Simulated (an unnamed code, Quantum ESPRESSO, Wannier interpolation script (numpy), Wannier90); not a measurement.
# CrPdO2: intrinsic Hall effects

Wanted: a Wannier model of CrPdO2 with spin–orbit coupling, checked against the run, and its Hall response.

Main program and level: unnamed code; PBE with U = 3.5 eV on Cr, plane waves, spinors with spin–orbit coupling; Wannier interpolation.

Report form: the programs' logs are mostly left out.

## 1. The structure

Symmetry: R-3m, No. 166, trigonal system. Conventional cell: a = 2.944 Å, b = 2.944 Å, c = 18.058 Å, α = 90.00°, β = 90.00°, γ = 120.00°. Nearest to Cr lie 6 O at 1.97 Å. Pd has 2 O at 2.01 Å nearest. Nearest to O lie 3 Cr at 1.97 Å and 1 Pd at 2.01 Å. Farther neighbours and most contacts between anions are not listed.

The cell is taken from the Materials Project. The cell comes from a database of computed structures and need not be a phase that has been made.

## 2. The state with spin–orbit coupling

Anomalous and spin Hall currents need spin–orbit coupling here, so the states are spinors from the start. The run fixes the density and the energy scale for the windows of the Wannier step. With the coupling on, the direction of the moments lowers the symmetry and decides which components may be finite. A path through the zone is solved too, as a test for the model.

Starting order: parallel moments, majority spin along (0.00, 0.00, 1.00).

Input file input.yaml:

```yaml
crystal:
  lattice:
    - [1.4720562901, 0.8498920953, 6.0193976397]
    - [-1.4720562901, 0.8498920953, 6.0193976397]
    - [0.0, -1.6997841907, 6.0193976397]
  atoms:
    - { symbol: Cr, position: [0.5, 0.5, 0.5], spin: 3.0, spin_axis: [0.0, 0.0, 1.0] }
    - { symbol: Pd, position: [0.0, 0.0, 0.0] }
    - { symbol: O, position: [0.88867409, 0.88867409, 0.88867409] }
    - { symbol: O, position: [0.11132591, 0.11132591, 0.11132591] }
kpoints:
  mp_grid: { grid: [8, 8, 8] }
  band_path:
    path:
      - [0.0, 0.0, 0.0]
      - [0.5, 0.5, 0.5]
      - [0.820043172, 0.179956828, 0.5]
      - [0.5, -0.179956828, 0.179956828]
      - [0.5, 0.0, 0.0]
      - [0.0, 0.0, 0.0]
    npoints: 15
scf:
  occupations: { method: fermi_dirac, width: 0.05 }
  n_extra_bands: 14
  max_iter: 120
hamiltonian:
  xc: pbe
  pseudopotentials: { kind: nc_fr }
  hubbard: { sites: [{ species: Cr, l: d, u_eff: 3.5 }] }
magnetization:
  noncollinear: true
  spin_orbit: true
basis:
  ecutwfc: 1020.0
output:
  write_bands: true
  eigenvalues: true
checkpoint:
  write: ck
```

The run is started by

```sh
$ dft run input.yaml --threads 4 --pin off --max-ram 9216MiB --backend cpu --events-out ev --progress --plain --runs-dir out
```

Elapsed: 95 s, on 4 threads of Arm Neoverse V1, shared host; peak memory 1.9 GiB; 6.3 min of CPU time.

Numbers from this step:

| Quantity | Value |
| --- | --- |
| Fermi energy | 13.51 eV |
| magnetization | 2.898 μB |

Spin moment about the atom, smooth weight 0.5 Å wide by atom:

```csv
atom,x (μB),y (μB),z (μB),size
Cr1,0.00,0.00,2.67,2.67
Pd2,0.00,0.00,-0.04,0.04
O3,0.00,0.00,0.37,0.37
O4,0.00,0.00,0.37,0.37
```

The run ends ferromagnetic, in the typed pattern.

The cutoff lies under the one recommended for these potentials, to save time; total energies need not be converged at it.

## 3. Overlaps and projections

The dense sums are done on a tight-binding model made from this coarse mesh. The frozen window covers the Fermi energy, where the model has to be best; the outer window reaches high to give the trial orbitals states to project on.

Trial orbitals: Cr 4s, Cr 3d, Pd 5s, Pd 4d, O 2s and O 2p (40 spinor functions). The windows are counted from the Fermi energy of the run before: outer to 15.6 eV above it, frozen to 3.0 eV.

input.yaml, the sections that differ from step 2:

```yaml
kpoints:
  mp_grid: { grid: [8, 8, 8] }
checkpoint:
  read: ck
  post_process_only: true
output:
  wannier:
    kmesh: [5, 5, 5]
    projections:
      - { species: Cr, l: s, shell: 4 }
      - { species: Cr, l: d, shell: 3 }
      - { species: Pd, l: s, shell: 5 }
      - { species: Pd, l: d, shell: 4 }
      - { species: O, l: s, shell: 2 }
      - { species: O, l: p, shell: 2 }
    seedname: w
    disentanglement: { window: [-6.58, 29.15], frozen_window: [-6.58, 16.51] }
# crystal, scf, hamiltonian, magnetization, basis: as in step 2
```

Wall time 5.2 min (4 threads); peak memory 3.1 GiB.

The run warns that some states missed the solver's threshold; the test on the path below shows whether that reached the model.

The run wrote the overlaps, projections and energies for the next step.

## 4. Sums over the zone

The Berry curvature peaks sharply where spin–orbit coupling splits states near the Fermi energy, so the sum is repeated on finer meshes, and a temperature smooths the occupation step.

A script picks the subspace from the projections, lowers the spread by a short descent, and takes spin and orbital operators from the orthonormalised projections. Pairs of states closer than 0.02 eV are damped in the spin and orbital sums (the key broadening serves the optics alone). Meshes are rounded to multiples of the Wannier mesh, and the results are averaged over the point group, which imposes its zeros and equalities. The tops of the windows are set anew from the energies on the Wannier mesh. Vectors are given as (σ_yz, σ_zx, σ_xy). The axis is that of the majority spin, which the programs print as a positive magnetization (up less down electrons); the magnetic moment of electrons points against their spin, so papers that count along it give the other sign.

Input file berry.in:

```
seed = w
model = projections
fermi_energy = 13.51119
temperature = 300
threads = 4
electrons = 28
moments = -0.000 -0.000 2.672  0.000 0.000 -0.041  0.000 0.000 0.373  0.000 0.000 0.373
meshes = 20 20 20  45 45 45  70 70 70
reduce_mesh = true
outer_window = -6.58 29.13
frozen_window = -6.58 16.51
subspace_iterations = 15
spread_steps = 150
start = atomic
broadening = 0.1
plane = -0.5 -0.5 -0.0  1 0 0  0 1 0
plane_points = 61
node_window = 0.2
node_mesh = 10
tight_binding_limit = true
bands_file = bands.tsv
path = 0 0 0  0.5 0.5 0.5  0.82004317 0.17995683 0.5  0.5 -0.17995683 0.17995683  0.5 -0 -0  0 0 0
check_window = 1.5
```

The run is started by

```sh
$ python berry.py berry.in
```

Run time: 2.1 min. Hardware: 4 threads; peak memory 0.74 GiB; 5.5 min of CPU time.

The model misses the run's bands near the Fermi energy by more than 50 meV r.m.s. or 400 meV, so its sums are not taken as properties.

Numbers from this step:

```
least singular value of the projections            : 0.2118
miss along the path near the Fermi energy, r.m.s.  : 0.05756 eV
miss along the path near the Fermi energy, largest : 0.3830 eV
```

## 5. Another try

One choice of the model is changed to see whether the results hang on it: a long subspace iteration.

Input file berry.in:

```
seed = w
model = projections
fermi_energy = 13.51119
temperature = 300
threads = 4
electrons = 28
moments = -0.000 -0.000 2.672  0.000 0.000 -0.041  0.000 0.000 0.373  0.000 0.000 0.373
meshes = 20 20 20  45 45 45
reduce_mesh = true
outer_window = -6.58 29.13
frozen_window = -6.58 16.51
spread_steps = 150
start = atomic
broadening = 0.1
subspace_iterations = 120
bands_file = bands.tsv
path = 0 0 0  0.5 0.5 0.5  0.82004317 0.17995683 0.5  0.5 -0.17995683 0.17995683  0.5 -0 -0  0 0 0
check_window = 1.5
```

The run is started by

```sh
$ python berry.py berry.in
```

Run time: 70 s. Hardware: 4 threads; peak memory 0.73 GiB.

Read from the output:

* gauge-invariant spread: 29.42 Å²
* miss along the path near the Fermi energy, r.m.s.: 0.04010 eV
* miss along the path near the Fermi energy, largest: 0.3489 eV
* total spread: 44.66 Å²

On the same mesh the Hall value goes from -22.5 to -16.0 S/cm, a change of 29 %, so this choice matters. The Nernst value goes from -0.038 to -4.6e-6 A/(m K).

## 6. A variant

One choice of the model is changed to see whether the results hang on it: another start of the spread descent.

berry.in: that of step 5 with these lines changed.

```diff
@@ -11,6 +11,6 @@
 frozen_window = -6.58 16.51
+subspace_iterations = 15
 spread_steps = 150
-start = atomic
 broadening = 0.1
-subspace_iterations = 120
+start = sp3
 bands_file = bands.tsv
```

The run is started by

```sh
$ python berry.py berry.in
```

It took 63 s on 4 threads; peak memory 0.74 GiB.

Read from the output:

| Property | Result |
| --- | --- |
| gauge-invariant spread | 31.47 Å² |
| miss along the path near the Fermi energy, r.m.s. | 0.05346 eV |
| miss along the path near the Fermi energy, largest | 0.3219 eV |
| total spread | 38.15 Å² |

The miss along the path goes from 58 to 53 meV r.m.s. That is beyond the limits, so its sums don't count.

## 7. Summary of results

* Hall conductivities: none obtained

In words: No Hall value is taken from this chain: the model missed its limits, as told above.

[Logs and program files are shortened in this print: banners, set-up blocks, solver, clock and traceback lines can be left out without a mark of their own.]

[Logs are printed without paths, hosts, clocks, repeated set-up lines and the standing remarks that a program may print on its own settings, such as how far it seeks lower states.]

[Hosts, paths, dates, database ids (printed as entryN), source tags and the programs' standing remarks are cut or masked in the printed files.]

[Where a cell is said to come from a database of computed structures, the database is the Materials Project.]

[Lattice constants of own cells that a recipe calls measured were typed without a cited source.]

[This study's Quantum ESPRESSO runs used version 7.5.]
